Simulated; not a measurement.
## BAs (F-43m): mode 4 T2 against volume, fitted and tested on a withheld row

System: BAs (F-43m), 1 B and 1 As in the cell. From the study “BAs (F-43m): zone-centre modes under pressure”.

Method: DFT PBE, scalar-relativistic, plane waves, PAW; PAW set soft_1. Settings shared by all rows: cutoff 420 eV. These are harmonic frequencies at zero temperature: anharmonic shifts, linewidths and thermal expansion are left out. Only the zone centre was solved, so an instability at another wavevector cannot show here.

Without the LO-TO term; each mode is tracked from rest by its pattern, and modes that stay within 0.3 cm⁻¹ of each other stand once; shape and atoms are relaxed in each cell where symmetry leaves them free.

Results; the value marked ? is withheld:

```tsv
volume (Å³/atom)	mode 4 T2 (cm⁻¹)
12.514	751.9
12.792	735.8
13.07	720.3
13.349	?
13.627	691.0
13.766	684.0
13.905	677.2
14.183	663.9
14.461	651.0
14.739	638.6
```

Q: Choose a law, fit it, and give the withheld mode 4 T2 (volume = 13.349 Å³/atom).

**Law.** A mode obeys ln ω = const − γ ln V where its Grüneisen parameter γ is constant; over this range γ drifts, so a cubic in u = ln(V/13.766) is fitted. In symbols, ln ω = c0 + c1 u + c2 u² + c3 u³, with mode 4 T2 in cm⁻¹.

**Fit.** Least squares on 9 rows gives c0 = 6.52801, c1 = -1.0008, c2 = -0.083689 and c3 = 0.070448.

```tsv
volume (Å³/atom)	ln ω	computed	fit	computed − fit
12.514	6.6226	751.9	751.91	-0.01
12.792	6.6010	735.8	735.81	-0.01
13.07	6.5797	720.3	720.32	-0.02
13.627	6.5381	691.0	691.01	-0.01
13.766	6.5280	684.0	684.04	-0.04
13.905	6.5180	677.2	677.19	0.01
14.183	6.4981	663.9	663.86	0.04
14.461	6.4785	651.0	651.01	-0.01
14.739	6.4593	638.6	638.61	-0.01
```

At u = 0 the slope gives γ = −c1 = 1, and γ changes by −2 c2 = 0.167 per unit of ln V.

**Prediction.** At volume = 13.349 Å³/atom, the fit gives ln ω = 6.5587, so the law predicts 705.36 cm⁻¹. The computed value is 705.4 cm⁻¹, within one unit of its last digit of the prediction. The row lies between fitted rows, so this is an interpolation.

Wall times in the study that this comes from, which may hold more runs than are used here (PBE, BAs, 2 atoms, cutoff 420 eV), all on 4 threads of Arm Neoverse V1, shared host:

| run | k-mesh | runs | wall time |
| --- | --- | --- | --- |
| cell relaxation | 10×10×10 | 1 | 2.7 s |
| cell relaxation | 12×12×12 | 1 | 3.4 s |
| DFPT phonons and Raman tensors | 12×12×12 | 1 | 96 s |
| SCF | 12×12×12 | 9 | 0.88 to 1.1 s each |
| DFPT phonons | 12×12×12 | 9 | 24 to 26 s each |

[Logs are printed without paths, hosts, clocks, repeated set-up lines and the standing remarks that a program may print on its own settings, such as how far it seeks lower states.]

[Hosts, paths, dates, database ids (printed as entryN), source tags and the programs' standing remarks are cut or masked in the printed files.]
